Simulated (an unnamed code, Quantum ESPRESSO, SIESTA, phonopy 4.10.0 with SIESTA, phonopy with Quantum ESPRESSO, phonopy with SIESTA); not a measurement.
# Li2O (Fm-3m once relaxed): what a setting does to phonons from forces, part 2 of 3

Wanted: convergence of finite-displacement phonons of Li2O (Fm-3m once relaxed).

Quantum ESPRESSO 7.5; DFT LDA, scalar-relativistic, plane waves, JTH PAW pseudopotentials (first level; the others are named where they enter).

So far, highest optical zone-centre mode (no LO-TO term) (cm⁻¹): step 5 (from forces to phonons, Quantum ESPRESSO LDA (own cell)) 561.

**7. From forces to phonons, smearing 0.1 eV**

Level of this step: DFT LDA, numerical atomic orbitals (DZ), PseudoDojo norm-conserving pseudopotentials converted to PSML (phonopy 4.10.0 with SIESTA).

The input, phonons.py:

```python
import numpy as np
import phonopy

ph = phonopy.load('phonopy_disp.yaml', produce_fc=False, is_nac=False)
f = np.load('forces.npy')
ph.forces = f - f.mean(axis=1, keepdims=True)
ph.produce_force_constants()
ph.symmetrize_force_constants()
ph.run_qpoints([[0, 0, 0]])
print('THz', np.round(ph.qpoints.frequencies[0], 3))
ph.set_irreps([0, 0, 0], degeneracy_tolerance=0.05)
ph.show_irreps()
```

Started as:

```sh
> python phonons.py
```

Output:

```text
THz [-0.     0.     0.    15.789 15.789 15.789 18.846 18.846 18.846]

-------------------------------
  Irreducible representations
-------------------------------
q-point: [0. 0. 0.]
Point group: m-3m
Point group at q-point: m-3m

Original rotation matrices:

     1         2         3         4         5         6
 --------  --------  --------  --------  --------  --------
  1  0  0  -1  0  0   0 -1  0   0  1  0   0  0  1   0  0 -1
  0  1  0   0 -1  0   0  0 -1   0  0  1  -1 -1 -1   1  1  1
  0  0  1   0  0 -1   1  1  1  -1 -1 -1   1  0  0  -1  0  0

     7         8         9        10        11        12
 --------  --------  --------  --------  --------  --------
[...]
13        14        15        16        17        18
 --------  --------  --------  --------  --------  --------
[...]
37        38        39        40        41        42
[...]
43        44        45        46        47        48
[...]
Transformation matrix:

 0.000 -0.500 -0.500
 0.500  0.500  0.000
 0.500  0.000  0.500

[...]
C4        S4       C4^2       sgh       C2        sgd
[...]
C4^2       sgh       C2        sgd       C3        S6
[...]
C2        sgd       C3        S6        C4        S4
[...]
C3        S6        C2        sgd       C3        S6
[...]
C4        S4        C3        S6        C4        S4
[...]
C3        S6        C2        sgd       C3        S6
 --------  --------  --------  --------  --------  --------
[...]
C2        sgd       C3        S6        C4        S4
 --------  --------  --------  --------  --------  --------
[...]
0  0 -1   0  0  1   0  0 -1   0  0  1   0  0 -1   0  0  1
  0 -1  0   0  1  0  -1  0  0   1  0  0   0  1  0   0 -1  0

Character table:

  1 (  -0.000): T1u
    ( 3,   0.0) ( 3, 180.0) ( 1,   0.0) ( 1, 180.0) ( 1, 180.0) ( 1,   0.0)
    ( 1,   0.0) ( 1, 180.0) ( 1, 180.0) ( 1,   0.0) ( 1, 180.0) ( 1,   0.0)
    ( 1, 180.0) ( 1,   0.0) ( 1, 180.0) ( 1,   0.0) ( 0,   0.0) ( 0,   0.0)
[...]
4 (  15.789): T1u
[...]
7 (  18.846): T2g
[...]
( 0,   0.0) ( 0,   0.0) ( 1,   0.0) ( 1,   0.0) ( 0,   0.0) ( 0,   0.0)
    ( 1,   0.0) ( 1,   0.0) ( 0,   0.0) ( 0,   0.0) ( 1, 180.0) ( 1, 180.0)
```

The highest optical mode goes from 561 cm⁻¹ in the first run to 629 cm⁻¹ in the same cell.

**8. The two compared: Quantum ESPRESSO LDA JTH PAW 50 (own cell) and SIESTA LDA DZ, width 0.1 eV**

Both runs label their modes, so like is set beside like.

Worked out from the results:

| Property | Result |
| --- | --- |
| root-mean-square difference | 57.71 cm⁻¹ |
| largest difference | 67.78 cm⁻¹ |

Optical modes, paired by symmetry label. Frequencies side by side, by row:

| q (reciprocal lattice) | mode | Quantum ESPRESSO LDA JTH PAW 50 (own cell) (cm⁻¹) | SIESTA LDA DZ, width 0.1 eV (cm⁻¹) |
| --- | --- | --- | --- |
| 0 0 0 | 4 | 481.2 | 526.7 |
| 0 0 0 | 5 | 481.2 | 526.7 |
| 0 0 0 | 6 | 481.2 | 526.7 |
| 0 0 0 | 7 | 560.8 | 628.6 |
| 0 0 0 | 8 | 560.8 | 628.6 |
| 0 0 0 | 9 | 560.8 | 628.6 |

The largest difference on the solved modes is 67.8 cm⁻¹, 12 % of the first level's highest frequency, on a mode that goes from 561 to 629 cm⁻¹.

**9. Displaced cells, smearing 0.02 eV**

The input, forces.py:

```python
import os
import numpy as np
from ase.io import read, write
from ase.units import Rydberg
from ase.calculators.siesta import Siesta
from ase.calculators.siesta.parameters import Species
from glob import glob

def calculator(label):
    return Siesta(label='siesta', directory=label, command='mpirun -n 4 siesta < PREFIX.fdf > PREFIX.out', xc='PW92', basis_set='DZ',
                  energy_shift=0.002 * Rydberg, mesh_cutoff=800 * Rydberg, spin='non-polarized', pseudo_path=os.path.abspath('pseudo'), symlink_pseudos=True,
                  species=[Species(symbol=e, basis_set='DZ', pseudopotential=e + '.psml') for e in ['Li', 'O']],
                  fdf_arguments={'kgrid.MonkhorstPack': ['8 0 0 0.0', '0 8 0 0.0', '0 0 8 0.0'], 'SCF.DM.Tolerance': 1e-6, 'MaxSCFIterations': 200, 'SCF.MustConverge': True,
                                 'ElectronicTemperature': '0.02 eV', 'SCF.Mixer.Weight': 0.2, 'SCF.Mixer.History': 8, 'Diag.ParallelOverK': True, 'PAO.Polarization.NonPerturbative': True,
                                 'Grid.CellSampling': ['0.5 0.5 0.0', '0.5 0.0 0.5', '0.0 0.5 0.5']})

forces = []
for name in sorted(glob('POSCAR-*')):
    atoms = read(name, format='vasp')
    atoms.calc = calculator(name.replace('POSCAR', 'disp'))
    forces.append(atoms.get_forces())
    print(name, 'energy', round(atoms.get_potential_energy(), 6), 'eV  largest force', round(float(abs(forces[-1]).max()), 5), 'eV/A', flush=True)
np.save('forces.npy', np.array(forces))
```

The input, POSCAR:

```
Li O 
 1.0000000000000000
     1.5940364878462281    0.9203173953561046    2.6030506844009720
    -1.5940364878462279    0.9203173953561049    2.6030506844009720
     0.0000000000000000   -1.8406347907122094    2.6030506844009715
 Li  O  
   2   1
Direct
  0.2500000000000000  0.2500000000000000  0.2499999999999999
  0.7500000000000000  0.7500000000000000  0.7499999999999999
  0.0000000000000000 -0.0000000000000000 -0.0000000000000000
```

The input, displace.py:

```python
import phonopy
from phonopy.interface.calculator import read_crystal_structure, write_supercells_with_displacements

cell, info = read_crystal_structure('POSCAR', interface_mode='vasp')
ph = phonopy.Phonopy(cell, supercell_matrix=[1, 1, 1], primitive_matrix='P')
ph.generate_displacements(distance=0.02)
write_supercells_with_displacements('vasp', ph.supercell, ph.supercells_with_displacements)
ph.save('phonopy_disp.yaml')
print(len(ph.supercells_with_displacements), 'displaced supercells of', len(ph.supercell), 'atoms')
```

Started as:

```sh
> python displace.py
> python forces.py
```

Output:

```text
POSCAR-001 energy -839.155646 eV  largest force 0.11154 eV/A
POSCAR-002 energy -839.15552 eV  largest force 0.12381 eV/A
```

The largest force components lie between 0.11 and 0.12 eV/Å.

**10. From forces to phonons, smearing 0.02 eV**

phonons.py is that of step 7.

Started as:

```sh
> python phonons.py
```

Output:

```text
THz [-0.     0.     0.    15.789 15.789 15.789 18.846 18.846 18.846]

-------------------------------
  Irreducible representations
-------------------------------
q-point: [0. 0. 0.]
Point group: m-3m
Point group at q-point: m-3m

Original rotation matrices:

     1         2         3         4         5         6
 --------  --------  --------  --------  --------  --------
  1  0  0  -1  0  0   0 -1  0   0  1  0   0  0  1   0  0 -1
  0  1  0   0 -1  0   0  0 -1   0  0  1  -1 -1 -1   1  1  1
  0  0  1   0  0 -1   1  1  1  -1 -1 -1   1  0  0  -1  0  0

     7         8         9        10        11        12
 --------  --------  --------  --------  --------  --------
[...]
13        14        15        16        17        18
 --------  --------  --------  --------  --------  --------
[...]
37        38        39        40        41        42
[...]
43        44        45        46        47        48
[...]
Transformation matrix:

 0.000 -0.500 -0.500
 0.500  0.500  0.000
 0.500  0.000  0.500

[...]
C4        S4       C4^2       sgh       C2        sgd
[...]
C4^2       sgh       C2        sgd       C3        S6
[...]
C2        sgd       C3        S6        C4        S4
[...]
C3        S6        C2        sgd       C3        S6
[...]
C4        S4        C3        S6        C4        S4
[...]
C3        S6        C2        sgd       C3        S6
 --------  --------  --------  --------  --------  --------
[...]
C2        sgd       C3        S6        C4        S4
 --------  --------  --------  --------  --------  --------
[...]
0  0 -1   0  0  1   0  0 -1   0  0  1   0  0 -1   0  0  1
  0 -1  0   0  1  0  -1  0  0   1  0  0   0  1  0   0 -1  0

Character table:

  1 (  -0.000): T1u
    ( 3,   0.0) ( 3, 180.0) ( 1,   0.0) ( 1, 180.0) ( 1, 180.0) ( 1,   0.0)
    ( 1,   0.0) ( 1, 180.0) ( 1, 180.0) ( 1,   0.0) ( 1, 180.0) ( 1,   0.0)
    ( 1, 180.0) ( 1,   0.0) ( 1, 180.0) ( 1,   0.0) ( 0,   0.0) ( 0,   0.0)
[...]
4 (  15.789): T1u
[...]
7 (  18.846): T2g
[...]
( 0,   0.0) ( 0,   0.0) ( 1,   0.0) ( 1,   0.0) ( 0,   0.0) ( 0,   0.0)
    ( 1,   0.0) ( 1,   0.0) ( 0,   0.0) ( 0,   0.0) ( 1, 180.0) ( 1, 180.0)
```

The highest optical mode goes from 561 cm⁻¹ in the first run to 629 cm⁻¹ in the same cell.

**11. The two compared: Quantum ESPRESSO LDA JTH PAW 50 (own cell) and SIESTA LDA DZ, width 0.02 eV**

Optical modes, paired by symmetry label. Frequencies side by side, by row:

| q (reciprocal lattice) | mode | Quantum ESPRESSO LDA JTH PAW 50 (own cell) (cm⁻¹) | SIESTA LDA DZ, width 0.02 eV (cm⁻¹) |
| --- | --- | --- | --- |
| 0 0 0 | 4 | 481.2 | 526.7 |
| 0 0 0 | 5 | 481.2 | 526.7 |
| 0 0 0 | 6 | 481.2 | 526.7 |
| 0 0 0 | 7 | 560.8 | 628.6 |
| 0 0 0 | 8 | 560.8 | 628.6 |
| 0 0 0 | 9 | 560.8 | 628.6 |

The largest difference on the solved modes is 67.8 cm⁻¹, 12 % of the first level's highest frequency, on a mode that goes from 561 to 629 cm⁻¹.

**12. Displaced cells, smearing 0.05 eV**

forces.py, as its differences from that of step 9:

```diff
@@ -13,3 +13,3 @@
                   fdf_arguments={'kgrid.MonkhorstPack': ['8 0 0 0.0', '0 8 0 0.0', '0 0 8 0.0'], 'SCF.DM.Tolerance': 1e-6, 'MaxSCFIterations': 200, 'SCF.MustConverge': True,
-                                 'ElectronicTemperature': '0.02 eV', 'SCF.Mixer.Weight': 0.2, 'SCF.Mixer.History': 8, 'Diag.ParallelOverK': True, 'PAO.Polarization.NonPerturbative': True,
+                                 'ElectronicTemperature': '0.05 eV', 'SCF.Mixer.Weight': 0.2, 'SCF.Mixer.History': 8, 'Diag.ParallelOverK': True, 'PAO.Polarization.NonPerturbative': True,
                                  'Grid.CellSampling': ['0.5 0.5 0.0', '0.5 0.0 0.5', '0.0 0.5 0.5']})
```

POSCAR is that of step 9.

displace.py is that of step 9.

Started as:

```sh
> python displace.py
> python forces.py
```

Output:

```text
POSCAR-001 energy -839.155646 eV  largest force 0.11154 eV/A
POSCAR-002 energy -839.15552 eV  largest force 0.12381 eV/A
```

The largest force components lie between 0.11 and 0.12 eV/Å.

**13. From forces to phonons, smearing 0.05 eV**

phonons.py is that of step 10.

Started as:

```sh
> python phonons.py
```

Output:

```text
THz [-0.     0.     0.    15.789 15.789 15.789 18.846 18.846 18.846]

-------------------------------
  Irreducible representations
-------------------------------
q-point: [0. 0. 0.]
Point group: m-3m
Point group at q-point: m-3m

Original rotation matrices:

     1         2         3         4         5         6
 --------  --------  --------  --------  --------  --------
  1  0  0  -1  0  0   0 -1  0   0  1  0   0  0  1   0  0 -1
  0  1  0   0 -1  0   0  0 -1   0  0  1  -1 -1 -1   1  1  1
  0  0  1   0  0 -1   1  1  1  -1 -1 -1   1  0  0  -1  0  0

     7         8         9        10        11        12
 --------  --------  --------  --------  --------  --------
[...]
13        14        15        16        17        18
 --------  --------  --------  --------  --------  --------
[...]
37        38        39        40        41        42
[...]
43        44        45        46        47        48
[...]
Transformation matrix:

 0.000 -0.500 -0.500
 0.500  0.500  0.000
 0.500  0.000  0.500

[...]
C4        S4       C4^2       sgh       C2        sgd
[...]
C4^2       sgh       C2        sgd       C3        S6
[...]
C2        sgd       C3        S6        C4        S4
[...]
C3        S6        C2        sgd       C3        S6
[...]
C4        S4        C3        S6        C4        S4
[...]
C3        S6        C2        sgd       C3        S6
 --------  --------  --------  --------  --------  --------
[...]
C2        sgd       C3        S6        C4        S4
 --------  --------  --------  --------  --------  --------
[...]
0  0 -1   0  0  1   0  0 -1   0  0  1   0  0 -1   0  0  1
  0 -1  0   0  1  0  -1  0  0   1  0  0   0  1  0   0 -1  0

Character table:

  1 (  -0.000): T1u
    ( 3,   0.0) ( 3, 180.0) ( 1,   0.0) ( 1, 180.0) ( 1, 180.0) ( 1,   0.0)
    ( 1,   0.0) ( 1, 180.0) ( 1, 180.0) ( 1,   0.0) ( 1, 180.0) ( 1,   0.0)
    ( 1, 180.0) ( 1,   0.0) ( 1, 180.0) ( 1,   0.0) ( 0,   0.0) ( 0,   0.0)
[...]
4 (  15.789): T1u
[...]
7 (  18.846): T2g
[...]
( 0,   0.0) ( 0,   0.0) ( 1,   0.0) ( 1,   0.0) ( 0,   0.0) ( 0,   0.0)
    ( 1,   0.0) ( 1,   0.0) ( 0,   0.0) ( 0,   0.0) ( 1, 180.0) ( 1, 180.0)
```

The highest optical mode goes from 561 cm⁻¹ in the first run to 629 cm⁻¹ in the same cell.

**14. The two compared: Quantum ESPRESSO LDA JTH PAW 50 (own cell) and SIESTA LDA DZ, width 0.05 eV**

Optical modes, paired by symmetry label. Frequencies side by side, by row:

| q (reciprocal lattice) | mode | Quantum ESPRESSO LDA JTH PAW 50 (own cell) (cm⁻¹) | SIESTA LDA DZ, width 0.05 eV (cm⁻¹) |
| --- | --- | --- | --- |
| 0 0 0 | 4 | 481.2 | 526.7 |
| 0 0 0 | 5 | 481.2 | 526.7 |
| 0 0 0 | 6 | 481.2 | 526.7 |
| 0 0 0 | 7 | 560.8 | 628.6 |
| 0 0 0 | 8 | 560.8 | 628.6 |
| 0 0 0 | 9 | 560.8 | 628.6 |

The largest difference on the solved modes is 67.8 cm⁻¹, 12 % of the first level's highest frequency, on a mode that goes from 561 to 629 cm⁻¹.

**15. Displaced cells, smearing 0.2 eV**

forces.py, as its differences from that of step 12:

```diff
@@ -13,3 +13,3 @@
                   fdf_arguments={'kgrid.MonkhorstPack': ['8 0 0 0.0', '0 8 0 0.0', '0 0 8 0.0'], 'SCF.DM.Tolerance': 1e-6, 'MaxSCFIterations': 200, 'SCF.MustConverge': True,
-                                 'ElectronicTemperature': '0.05 eV', 'SCF.Mixer.Weight': 0.2, 'SCF.Mixer.History': 8, 'Diag.ParallelOverK': True, 'PAO.Polarization.NonPerturbative': True,
+                                 'ElectronicTemperature': '0.2 eV', 'SCF.Mixer.Weight': 0.2, 'SCF.Mixer.History': 8, 'Diag.ParallelOverK': True, 'PAO.Polarization.NonPerturbative': True,
                                  'Grid.CellSampling': ['0.5 0.5 0.0', '0.5 0.0 0.5', '0.0 0.5 0.5']})
```

POSCAR is that of step 12.

displace.py is that of step 12.

Started as:

```sh
> python displace.py
> python forces.py
```

Output:

```text
POSCAR-001 energy -839.155646 eV  largest force 0.11154 eV/A
POSCAR-002 energy -839.15552 eV  largest force 0.12381 eV/A
```

The largest force components lie between 0.11 and 0.12 eV/Å.

**16. Force constants by phonopy, smearing 0.2 eV**

phonons.py is that of step 13.

Started as:

```sh
> python phonons.py
```

Output:

```text
THz [ 0.     0.     0.    15.789 15.789 15.789 18.846 18.846 18.846]

-------------------------------
  Irreducible representations
-------------------------------
q-point: [0. 0. 0.]
Point group: m-3m
Point group at q-point: m-3m

Original rotation matrices:

     1         2         3         4         5         6
 --------  --------  --------  --------  --------  --------
  1  0  0  -1  0  0   0 -1  0   0  1  0   0  0  1   0  0 -1
  0  1  0   0 -1  0   0  0 -1   0  0  1  -1 -1 -1   1  1  1
  0  0  1   0  0 -1   1  1  1  -1 -1 -1   1  0  0  -1  0  0

     7         8         9        10        11        12
 --------  --------  --------  --------  --------  --------
[...]
13        14        15        16        17        18
 --------  --------  --------  --------  --------  --------
[...]
37        38        39        40        41        42
[...]
43        44        45        46        47        48
[...]
Transformation matrix:

 0.000 -0.500 -0.500
 0.500  0.500  0.000
 0.500  0.000  0.500

[...]
C4        S4       C4^2       sgh       C2        sgd
[...]
C4^2       sgh       C2        sgd       C3        S6
[...]
C2        sgd       C3        S6        C4        S4
[...]
C3        S6        C2        sgd       C3        S6
[...]
C4        S4        C3        S6        C4        S4
[...]
C3        S6        C2        sgd       C3        S6
 --------  --------  --------  --------  --------  --------
[...]
C2        sgd       C3        S6        C4        S4
 --------  --------  --------  --------  --------  --------
[...]
0  0 -1   0  0  1   0  0 -1   0  0  1   0  0 -1   0  0  1
  0 -1  0   0  1  0  -1  0  0   1  0  0   0  1  0   0 -1  0

Character table:

  1 (  -0.000): T1u
    ( 3,   0.0) ( 3, 180.0) ( 1,   0.0) ( 1, 180.0) ( 1, 180.0) ( 1,   0.0)
    ( 1,   0.0) ( 1, 180.0) ( 1, 180.0) ( 1,   0.0) ( 1, 180.0) ( 1,   0.0)
    ( 1, 180.0) ( 1,   0.0) ( 1, 180.0) ( 1,   0.0) ( 0,   0.0) ( 0,   0.0)
[...]
4 (  15.789): T1u
[...]
7 (  18.846): T2g
[...]
( 0,   0.0) ( 0,   0.0) ( 1,   0.0) ( 1,   0.0) ( 0,   0.0) ( 0,   0.0)
    ( 1,   0.0) ( 1,   0.0) ( 0,   0.0) ( 0,   0.0) ( 1, 180.0) ( 1, 180.0)
```

The highest optical mode goes from 561 cm⁻¹ in the first run to 629 cm⁻¹ in the same cell.

**17. Side by side: Quantum ESPRESSO LDA JTH PAW 50 (own cell) and SIESTA LDA DZ, width 0.2 eV**

Optical modes, paired by symmetry label. Frequencies side by side, by row:

| q (reciprocal lattice) | mode | Quantum ESPRESSO LDA JTH PAW 50 (own cell) (cm⁻¹) | SIESTA LDA DZ, width 0.2 eV (cm⁻¹) |
| --- | --- | --- | --- |
| 0 0 0 | 4 | 481.2 | 526.7 |
| 0 0 0 | 5 | 481.2 | 526.7 |
| 0 0 0 | 6 | 481.2 | 526.7 |
| 0 0 0 | 7 | 560.8 | 628.6 |
| 0 0 0 | 8 | 560.8 | 628.6 |
| 0 0 0 | 9 | 560.8 | 628.6 |

The largest difference on the solved modes is 67.8 cm⁻¹, 12 % of the first level's highest frequency, on a mode that goes from 561 to 629 cm⁻¹.

(Continued in part 3 of 3.)

[Host names and launcher messages were left out of these logs when they were recorded.]

[Logs are printed without paths, hosts, clocks, repeated set-up lines and the standing remarks that a program may print on its own settings, such as how far it seeks lower states.]

[Hosts, paths, dates, database ids (printed as entryN), source tags and the programs' standing remarks are cut or masked in the printed files.]
